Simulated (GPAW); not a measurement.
# Core-hole calculation of the Ag L₃ edge in TiAg (P4/mmm), part 2 of 3

What does one-electron theory with a core hole give for the Ag L₃ edge of TiAg (P4/mmm)?

GPAW 26.7.0; X-ray absorption from dipole matrix elements to empty bands, plane-wave PAW PBE.

So far. Step 2 (Ground state of the crystal): The mesh shows no gap, so the system is treated as a metal and the core electron is put at the Fermi level (neutral cell). Step 3 (Spectrum without a core hole, Ag atom 1): Main maxima below 30 eV (height): 1.6 eV (1.46), 10.0 eV (1.21), 17.6 eV (1.02) and 23.8 eV (1.25). At an L edge the dipole rule selects empty d and s states; the absorber's d shell is nominally full, so the onset shows only d character mixed into the empty bands.

**5. Spectrum with XCH, Ag atom 1**

The holes are 7.1 Å apart. In GPAW the data set carries the hole's charge, so charge=0 means a charged cell and charge=-1 a neutral one. The excited electron is kept in the cell, where it fills the lowest empty states and screens the hole. After the field has converged, empty bands are computed with the density fixed and the dipole matrix elements are summed.

Input file xas.py:

```python
import numpy as np
from ase import Atoms
from ase.parallel import parprint, paropen
from gpaw import GPAW, PW, FermiDirac, Mixer, MixerDif, setup_paths
from gpaw.test import gen
setup_paths.insert(0, '.')
gen('Ag', name='fch2p', xcname='PBE', corehole=(2, 1, 1), write_xml=True)
from gpaw.mpi import world
world.barrier()

atoms = Atoms('Ag8Ti8',
    cell=[[5.804, 0, 4.077],
     [0, 5.804, 4.077],
     [-5.804, 0, 4.077]],
    scaled_positions=[[0, 0, 0],
     [0.5, 0, 0.5],
     [0.25, 0, 0.75],
     [0.25, 0.5, 0.25],
     [0.75, 0, 0.25],
     [0, 0.5, 0.5],
     [0.75, 0.5, 0.75],
     [0.5, 0.5, 0],
     [0.25, 0.25, 0],
     [0.75, 0.25, 0.5],
     [0.5, 0.25, 0.75],
     [0.5, 0.75, 0.25],
     [0, 0.25, 0.25],
     [0.25, 0.75, 0.5],
     [0, 0.75, 0.75],
     [0.75, 0.75, 0]],
    pbc=True)
atoms.calc = calc = GPAW(legacy_gpaw=True, mode=PW(430), xc='PBE', setups={0: 'fch2p'},
    kpts={'size': (4, 4, 4), 'gamma': True}, occupations=FermiDirac(0.1),
    charge=-1, mixer=Mixer(0.1, 5, 50), maxiter=150,
    convergence={'density': 0.0001}, txt='scf.txt')
energy = atoms.get_potential_energy() + calc.get_reference_energy()
ef = calc.get_fermi_level()
out = dict(energy=energy, fermi=ef, forces=atoms.get_forces().tolist())
parprint(f'all-electron energy {energy:.4f} eV, Fermi level {ef:.4f} eV')
ev = np.array([[calc.get_eigenvalues(k, s) for k in range(len(calc.get_ibz_k_points()))] for s in range(calc.get_number_of_spins())])
out['homo'], out['lumo'], out['counts'] = ev[ev < ef].max(), ev[ev > ef].min(), sorted(set((ev < ef).sum((0, 2)).tolist()))
out['filled'] = (ev[:, 0] < ef).sum(1).tolist()

from ase.units import Ha
from gpaw.xas import dipole_matrix_elements
nb = int(calc.get_number_of_electrons() / 2) + 206
top, nb = nb, nb + 8 + nb // 12
nscf = calc.fixed_density(kpts={'size': (5, 5, 5), 'gamma': True}, nbands=nb,
    convergence={'bands': top, 'eigenstates': 1e-5}, maxiter=60, txt='nscf.txt')
cell = atoms.cell.array
ops = [cell.T @ U.T @ np.linalg.inv(cell.T) for U in nscf.wfs.kd.symmetry.op_scc]
E = np.arange(-6, 34, 0.1)
fwhm = np.interp(E, [4, 25], [2.4, 3.5])
Y, X, zero, highest = 0, 0, 1e9, 1e9
for spin in range(nscf.get_number_of_spins()):
    wfs = nscf.wfs
    A = dipole_matrix_elements(wfs.setups[0])
    eps = np.zeros((wfs.kd.nibzkpts, nb))
    d = np.zeros((3, A.shape[1], wfs.kd.nibzkpts, nb), complex)
    for kpt in wfs.kpt_u:
        if kpt.s == spin and 0 in kpt.P_ani:
            eps[kpt.k] = kpt.eps_n * Ha
            d[:, :, kpt.k] = (kpt.weight * wfs.nspins / 2) ** 0.5 * np.inner(A, kpt.P_ani[0])
    world.sum(eps)
    world.sum(d)
    T = np.einsum('amkn,bmkn->abkn', d, d.conj()).real
    T = sum(np.einsum('ai,ijkn,bj->abkn', R, T, R) for R in ops) / len(ops)
    empty = eps > ef
    zero, highest = min(zero, eps[empty].min()), min(highest, eps[:, top - 1].min())
    lines = [(eps, T, empty)] if spin == 0 else lines + [(eps, T, empty)]
for eps, T, empty in lines:
    f = np.einsum('aakn->akn', T).reshape(3, -1)
    x = eps.ravel() - zero
    w = np.interp(x, E, fwhm) / 2.35482
    g = np.exp(-0.5 * ((E[:, None] - x) / w) ** 2) / (w * (2 * np.pi) ** 0.5)
    Y = Y + (f * empty.ravel()) @ g.T
    X = X + (f * ~empty.ravel()) @ g.T
out.update(E=E.round(2).tolist(), xas=Y.tolist(), xes=X.tolist(), zero=zero, valid=highest - zero, nk=len(eps), nb=nb)
for i in range(0, len(E), 10):
    parprint(f'{E[i]:7.2f}', *(f'{v:10.3e}' for v in Y[:, i]))
import json
with paropen('out.json', 'w') as f:
    json.dump(out, f)
```

Started as:

```bash
$ OMP_NUM_THREADS=1 mpirun -n 4 gpaw python xas.py
```

Numbers of over 12 decimals in the logs are rounded to 6 here.

The program printed:

```text
Input parameters:
  charge: -1
  convergence: {density: 0.0001}
  kpts: {gamma: True,
         size: (4, 4, 4)}
  maxiter: 150
  mixer: {backend: pulay,
          beta: 0.1,
          method: separate,
          nmaxold: 5,
          weight: 50}
  mode: {ecut: 430.0,
         name: pw}
  occupations: {fixmagmom: False,
                name: fermi-dirac,
                width: 0.1}
  setups: {0: fch2p}
  xc: PBE

Initialize ...

[... PAW data sets ...]

Reference energy: -1339169.894705  # eV

Spin-paired calculation

[... convergence settings ...]
Symmetries present (total): 16
  [... symmetry matrices ...]

64 k-points: 4 x 4 x 4 Monkhorst-Pack grid + [1/8,1/8,1/8]
13 k-points in the irreducible part of the Brillouin zone
       k-points in crystal coordinates                weights
   0:     0.00000000    0.00000000    0.00000000          1/64
   1:     0.25000000   -0.25000000    0.25000000          2/64
   2:     0.25000000    0.00000000   -0.25000000          4/64
   3:     0.25000000    0.25000000   -0.25000000          4/64
   4:     0.25000000    0.25000000    0.00000000          8/64
   5:     0.25000000    0.25000000    0.25000000          2/64
   6:     0.50000000    0.00000000    0.50000000          2/64
   7:     0.50000000    0.25000000   -0.25000000         16/64
   8:     0.50000000    0.25000000    0.00000000          8/64
   9:     0.50000000    0.25000000    0.50000000          4/64
          ...
  12:     0.50000000    0.50000000    0.50000000          1/64

Wave functions: Plane wave expansion
  Cutoff energy: 430.000 eV
  Number of coefficients (min, max): 5473, 5594
  Pulay-stress correction: 0.000000 eV/Ang^3 (de/decut=0.000000)
  Using FFTW library
  Wavefunction extrapolation:
    Improved wavefunction reuse through dual PAW basis

Occupation numbers: Fermi-Dirac:
  width: 0.1000  # eV

Eigensolver
   Davidson(niter=2)

Densities:
  Coarse grid: 35*35*35 grid
  Fine grid: 70*70*70 grid
  Total Charge: 0.000000

Density mixing:
  Method: separate
  Backend: pulay
  Linear mixing parameter: 0.1
  old densities: 5
  Width of damping distribution: 1.1
  Damping of long wavelength oscillations: 50

[... Hamiltonian set-up ...]
Number of atoms: 16
Number of atomic orbitals: 200
Number of bands in calculation: 144
Number of valence electrons: 233
Bands to converge: occupied

... initialized

Initializing position-dependent things.

Density initialized from atomic densities
Creating initial wave functions:
  144 bands from LCAO basis set

                   Ag
          Ti     Ti     Ti     Ti

               Ti     Ti

            Ag     Ag      Ag
           Ag     Ag     Ag

               Ti     Ti

                  Ag

Atomic positions and initial magnetic moments

Positions:
   0 Ag     0.000000    0.000000    0.000000    ( 0.0000,  0.0000,  0.0000)
   1 Ag     0.000000    0.000000    4.077000    ( 0.0000,  0.0000,  0.0000)
   2 Ag    -2.902000    0.000000    4.077000    ( 0.0000,  0.0000,  0.0000)
   3 Ag     0.000000    2.902000    4.077000    ( 0.0000,  0.0000,  0.0000)
   4 Ag     2.902000    0.000000    4.077000    ( 0.0000,  0.0000,  0.0000)
   5 Ag    -2.902000    2.902000    4.077000    ( 0.0000,  0.0000,  0.0000)
   6 Ag    -0.000000    2.902000    8.154000    ( 0.0000,  0.0000,  0.0000)
[...]
13 Ti    -1.451000    4.353000    6.115500    ( 0.0000,  0.0000,  0.0000)
  14 Ti    -4.353000    4.353000    6.115500    ( 0.0000,  0.0000,  0.0000)
  15 Ti     4.353000    4.353000    6.115500    ( 0.0000,  0.0000,  0.0000)

Unit cell:
           periodic     x           y           z      points  spacing
  1. axis:    yes    5.804000    0.000000    4.077000    35     0.1653
  2. axis:    yes    0.000000    5.804000    4.077000    35     0.1658
  3. axis:    yes   -5.804000    0.000000    4.077000    35     0.1653

  Lengths:   7.092838   7.092838   7.092838
  Angles:   70.706882 109.828016  70.706882

Effective grid spacing dv^(1/3) = 0.1857

iter:   1   -99.515846
iter:   2   -86.253596   -0.61  -1.25
iter:   3   -82.548481   -0.94  -1.43
iter:   4   -81.788710   -1.34  -1.64
iter:   5   -81.654827   -1.65  -1.93
iter:   6   -81.522543   -2.50  -2.02
iter:   7   -81.540375   -2.52  -2.40
iter:   8   -81.513301c  -2.83  -2.63
iter:   9   -81.507214c  -3.50  -3.03
iter:  10   -81.506316c  -4.65  -3.21
iter:  11   -81.506309c  -4.22  -3.28
iter:  12   -81.505958c  -5.26  -3.43
iter:  13   -81.506274c  -4.88  -3.60
iter:  14   -81.506176c  -5.91  -3.64
iter:  15   -81.505901c  -5.28  -3.83
iter:  16   -81.506062c  -5.82  -4.11c
iter:  17   -81.505938c  -6.14  -4.13c
iter:  18   -81.505877c  -6.04  -4.54c
iter:  19   -81.505897c  -6.91  -4.61c
iter:  20   -81.505878c  -7.28  -4.97c
iter:  21   -81.505885c  -8.29c -4.91c

Converged after 21 iterations.

Dipole moment: (0.000000, -0.000000, -0.000000) |e|*Ang

Energy contributions relative to reference atoms: (reference = -1339169.894705)

Kinetic:         +7.855402
Potential:      -21.718885
External:        +0.000000
XC:             -69.487037
Entropy (-ST):   -0.715121
Local:           +2.202196
SIC:             +0.000000
--------------------------
Free energy:    -81.863446
Extrapolated:   -81.505885

Showing only first 2 kpts
 Kpt  Band  Eigenvalues  Occupancy
  0   114      8.36583    1.94177
  0   115      8.55829    1.65906
  0   116      9.25148    0.00946
  0   117      9.29491    0.00613

  1   114      8.15814    1.99251
  1   115      8.16090    1.99230
  1   116      8.54691    1.69005
[...]
Fermi level: 8.71652

No gap
No difference between direct/indirect transitions

Forces in eV/Ang:
  0 Ag    0.00000    0.00000    0.00000
  1 Ag    0.00000    0.00000   -0.00000
  2 Ag    0.10501    0.00000    0.00000
  3 Ag    0.00000   -0.10501    0.00000
  4 Ag   -0.10501    0.00000    0.00000
  5 Ag    0.00000   -0.00000    0.00000
  6 Ag    0.00000    0.10501    0.00000
[...]
13 Ti   -0.09856   -0.09856    0.19083
 14 Ti    0.09856   -0.09856   -0.19083
 15 Ti   -0.09856   -0.09856   -0.19083
Scalar-relativistic atomic PBE calculation for Ag (Silver, Z=47)
Core hole in 2p state (2p occupation: 5.0)
750 radial gridpoints.
|------------------------------------------------|
|------------------------------------------------|
[... the atom generator's iteration count ...]

Energy contributions:
-------------------------
Kinetic:    +5388.572391
XC:          -144.159728
Potential: -10433.159602
-------------------------
Total:      -5188.746940

state      eigenvalue         ekin         rmax
-----------------------------------------------
1s^2.0 :  -936.881598  1182.521368        0.020
2s^2.0 :  -141.110553   247.050468        0.113
2p^5.0 :  -127.566368   235.694848        0.091
3s^2.0 :   -26.684794    70.027837        0.329
3p^6.0 :   -22.113716    65.305008        0.320
3d^10.0:   -14.877319    59.903234        0.266
4s^2.0 :    -4.105579    17.917840        0.805
4p^6.0 :    -2.739812    15.038497        0.852
4d^10.0:    -0.763952     9.192619        0.978
5s^1.0 :    -0.469851     2.043573        2.270
5p^0.0 :    -0.268896     1.150635        2.876
-----------------------------------------------
(units: Bohr and Hartree)

Generating PAW setup
Kinetic energy of the core from tauc = 5337.202345141231
Cutoffs:
rc(s)=2.430
rc(p)=2.510
rc(d)=2.230
rc(vbar)=2.460
rc(comp)=2.370
rc(nct)=2.510

Kinetic energy of the core states: 5204.371648
Charge: 1.0
Core electrons: 29.0
Valence electrons: 17.0
Pseudo-core charge: 0.052174
Shape function alpha=1.780
Pseudo-electron charge 5.117194
state    eigenvalue         norm
--------------------------------
5s(1) :    -0.469851     1.101693
*s    :     0.530149
4p(6) :    -2.739812     0.076224
5p(0) :    -0.268896     1.011933
4d(10):    -0.763952     0.350599
*d    :     0.236048
--------------------------------

Diagonalizing with gridspacing h=0.050

state   all-electron     PAW
-------------------------------
5s:      -0.469851    -0.470095
4p:      -2.739812    -2.740288
4d:      -0.763952    -0.764808
*f:                   -0.022195
-------------------------------
all-electron energy -1339251.4006 eV, Fermi level 8.7165 eV
[...]
31.00  3.046e-06  3.046e-06  2.938e-06
  32.00  3.043e-06  3.043e-06  2.917e-06
  33.00  2.979e-06  2.979e-06  2.869e-06
```

Wall time 17 min (4 MPI ranks of Arm Neoverse N1, shared host); peak memory 0.74 GiB; 68 min of CPU time.

The Ag L₃ spectrum, Ag atom 1, excited-electron core hole (neutral cell) (energy from the lowest empty level; intensity scaled to a mean of 1 over the first 20 eV; polarised curves are means over the symmetry-equivalent atoms):

```tsv
E (eV)	isotropic	ε ⊥ c	ε ∥ c
-2.0	0.03	0.03	0.03
-1.4	0.10	0.09	0.11
-0.8	0.24	0.23	0.27
-0.2	0.47	0.45	0.51
0.4	0.72	0.69	0.78
1.0	0.92	0.88	1.00
1.6	1.00	0.95	1.08
2.2	0.92	0.88	1.00
2.8	0.76	0.73	0.81
3.4	0.60	0.59	0.62
4.0	0.53	0.53	0.52
4.6	0.53	0.55	0.50
5.2	0.60	0.62	0.56
5.8	0.69	0.71	0.66
6.4	0.80	0.80	0.80
7.0	0.92	0.90	0.94
7.6	1.04	1.03	1.08
8.2	1.17	1.15	1.20
8.8	1.27	1.26	1.29
9.4	1.32	1.32	1.33
10.0	1.32	1.32	1.33
10.6	1.30	1.30	1.29
11.2	1.26	1.26	1.25
11.8	1.22	1.22	1.22
12.4	1.18	1.18	1.17
13.0	1.13	1.13	1.13
13.6	1.09	1.09	1.09
14.2	1.06	1.06	1.05
14.8	1.03	1.04	1.02
15.4	1.04	1.05	1.02
16.0	1.09	1.10	1.06
16.6	1.15	1.16	1.12
17.2	1.18	1.19	1.16
17.8	1.16	1.17	1.14
18.4	1.09	1.09	1.08
19.0	1.00	1.00	0.98
19.6	0.93	0.93	0.92
20.2	0.93	0.93	0.92
20.8	1.01	1.01	1.00
21.4	1.15	1.15	1.14
22.0	1.30	1.30	1.30
22.6	1.42	1.42	1.42
23.2	1.48	1.47	1.49
23.8	1.47	1.46	1.48
24.4	1.42	1.41	1.43
25.0	1.34	1.33	1.36
25.6	1.25	1.24	1.27
26.2	1.16	1.15	1.17
26.8	1.08	1.07	1.09
27.4	1.02	1.01	1.02
28.0	0.98	0.98	0.98
28.6	0.97	0.97	0.97
29.2	0.98	0.98	0.97
29.8	1.00	1.01	0.99
30.4	1.02	1.03	1.01
31.0	1.04	1.05	1.01
31.6	1.04	1.05	1.01
```

Main maxima below 30 eV (height): 1.6 eV (1.00), 9.8 eV (1.33), 17.2 eV (1.18) and 23.4 eV (1.48). 

**6. Spectrum with FCH, Ag atom 1**

The holes are 7.1 Å apart. In GPAW the data set carries the hole's charge, so charge=0 means a charged cell and charge=-1 a neutral one. The excited electron is left out and a uniform background balances the charge. After the field has converged, empty bands are computed with the density fixed and the dipole matrix elements are summed.

Changed against the first core-hole run: core hole to FCH.

xas.py, as its differences from that of step 5:

```diff
@@ -33,3 +33,3 @@
     kpts={'size': (4, 4, 4), 'gamma': True}, occupations=FermiDirac(0.1),
-    charge=-1, mixer=Mixer(0.1, 5, 50), maxiter=150,
+    charge=0, mixer=Mixer(0.1, 5, 50), maxiter=150,
     convergence={'density': 0.0001}, txt='scf.txt')
```

The program printed:

```text
Input parameters:
  convergence: {density: 0.0001}
  kpts: {gamma: True,
         size: (4, 4, 4)}
  maxiter: 150
  mixer: {backend: pulay,
          beta: 0.1,
          method: separate,
          nmaxold: 5,
          weight: 50}
  mode: {ecut: 430.0,
         name: pw}
  occupations: {fixmagmom: False,
                name: fermi-dirac,
                width: 0.1}
  setups: {0: fch2p}
  xc: PBE

Initialize ...

[...]
*d    :     0.236048
--------------------------------

Diagonalizing with gridspacing h=0.050

state   all-electron     PAW
-------------------------------
5s:      -0.469851    -0.470095
4p:      -2.739812    -2.740288
4d:      -0.763952    -0.764808
*f:                   -0.022195
-------------------------------
all-electron energy -1339260.0744 eV, Fermi level 8.6447 eV
[...]
32.00  3.043e-06  3.043e-06  2.920e-06
  33.00  2.986e-06  2.986e-06  2.874e-06
[key lines of the parts left out:]
Converged after 20 iterations.
Dipole moment: (-0.000000, -0.000000, -0.000000) |e|*Ang
Free energy:    -90.543806
Fermi level: 8.64466
```

The job ended after 16 min (4 MPI ranks; peak memory 0.73 GiB).

```tsv
E (eV)	first run	this run
-2.0	0.03	0.03
-1.0	0.19	0.19
0.0	0.55	0.56
1.0	0.92	0.93
2.0	0.96	0.96
3.0	0.70	0.70
4.0	0.53	0.52
5.0	0.57	0.56
6.0	0.73	0.71
7.0	0.92	0.90
8.0	1.13	1.11
9.0	1.29	1.28
10.0	1.32	1.32
11.0	1.27	1.28
12.0	1.21	1.22
13.0	1.13	1.14
14.0	1.07	1.08
15.0	1.03	1.04
16.0	1.09	1.08
17.0	1.17	1.17
18.0	1.14	1.15
19.0	1.00	1.01
20.0	0.92	0.92
21.0	1.05	1.02
22.0	1.30	1.27
23.0	1.46	1.46
24.0	1.46	1.47
25.0	1.34	1.36
26.0	1.19	1.21
27.0	1.06	1.07
28.0	0.98	0.99
29.0	0.97	0.97
30.0	1.01	1.01
31.0	1.04	1.04
32.0	1.03	1.04
```

Against the first run the r.m.s. difference is 1 %. The highest intensity below 24 eV goes from 23.4 eV (1.48) to 23.6 eV (1.48).

The photon energy of the zero moves by -0.03 eV.

**7. Supercell without a hole, the energy reference**

The cell and mesh change for the next run, so it gets a reference energy of its own.

Input file scf.py:

```python
import numpy as np
from ase import Atoms
from ase.parallel import parprint, paropen
from gpaw import GPAW, PW, FermiDirac, Mixer, MixerDif, setup_paths
from gpaw.test import gen
setup_paths.insert(0, '.')
gen('Ag', name='nch2p', xcname='PBE', corehole=(2, 1, 0), write_xml=True)
from gpaw.mpi import world
world.barrier()

atoms = Atoms('Ag2Ti2',
    cell=[[-2.902, 2.902, 0],
     [-2.902, -2.902, 0],
     [2.902, 0, 4.077]],
    scaled_positions=[[0, 0, 0],
     [0.5, 0.5, 0],
     [0.25, 0.75, 0.5],
     [0.75, 0.25, 0.5]],
    pbc=True)
atoms.calc = calc = GPAW(legacy_gpaw=True, mode=PW(430), xc='PBE', setups={0: 'nch2p'},
    kpts={'size': (7, 7, 7), 'gamma': True}, occupations=FermiDirac(0.1),
    charge=0, mixer=Mixer(0.1, 5, 50), maxiter=150,
    convergence={'density': 0.0001}, txt='scf.txt')
energy = atoms.get_potential_energy() + calc.get_reference_energy()
ef = calc.get_fermi_level()
out = dict(energy=energy, fermi=ef, forces=atoms.get_forces().tolist())
parprint(f'all-electron energy {energy:.4f} eV, Fermi level {ef:.4f} eV')
ev = np.array([[calc.get_eigenvalues(k, s) for k in range(len(calc.get_ibz_k_points()))] for s in range(calc.get_number_of_spins())])
out['homo'], out['lumo'], out['counts'] = ev[ev < ef].max(), ev[ev > ef].min(), sorted(set((ev < ef).sum((0, 2)).tolist()))
out['filled'] = (ev[:, 0] < ef).sum(1).tolist()
import json
with paropen('out.json', 'w') as f:
    json.dump(out, f)
```

Started as:

```bash
$ OMP_NUM_THREADS=1 mpirun -n 4 gpaw python scf.py
```

The program printed:

```text
Input parameters:
  convergence: {density: 0.0001}
  kpts: {gamma: True,
         size: (7, 7, 7)}
  maxiter: 150
  mixer: {backend: pulay,
          beta: 0.1,
          method: separate,
          nmaxold: 5,
          weight: 50}
  mode: {ecut: 430.0,
         name: pw}
  occupations: {fixmagmom: False,
                name: fermi-dirac,
                width: 0.1}
  setups: {0: nch2p}
  xc: PBE

Initialize ...

[...]
warnings.warn(
<dir> UserWarning: Using symmetrized grid: (24,24,24).

  warnings.warn('Using symmetrized grid: ({},{},{}).\n'.format(*N_c))
<dir> UserWarning: Using symmetrized grid: (24,24,24).

  warnings.warn('Using symmetrized grid: ({},{},{}).\n'.format(*N_c))
<dir> UserWarning: Using symmetrized grid: (24,24,24).

  warnings.warn('Using symmetrized grid: ({},{},{}).\n'.format(*N_c))
all-electron energy -335662.2913 eV, Fermi level 8.6448 eV
[key lines of the parts left out:]
Converged after 16 iterations.
Dipole moment: (0.000000, -0.000000, -0.000000) |e|*Ang
Free energy:    -18.702211
Fermi level: 8.64477
```

Run time: 36 s. Hardware: 4 MPI ranks; peak memory 0.21 GiB.

(Part 2 of 3 ends here.)

[Banner, clock and machine lines of the logs are left out without a mark of their own.]

[Logs are printed without paths, hosts, clocks, repeated set-up lines and the standing remarks that a program may print on its own settings, such as how far it seeks lower states.]

[Hosts, paths, dates, database ids (printed as entryN), source tags and the programs' standing remarks are cut or masked in the printed files.]

[Lists of maxima count a maximum above −3 eV only where it reaches 4 % of the highest in the window and stands out from its surroundings by 2 % of it (1.5 % where it reaches 55 %); shoulders and weaker maxima are passed over, and of the rest the first, up to two pre-edge ones and the few strongest are named.]
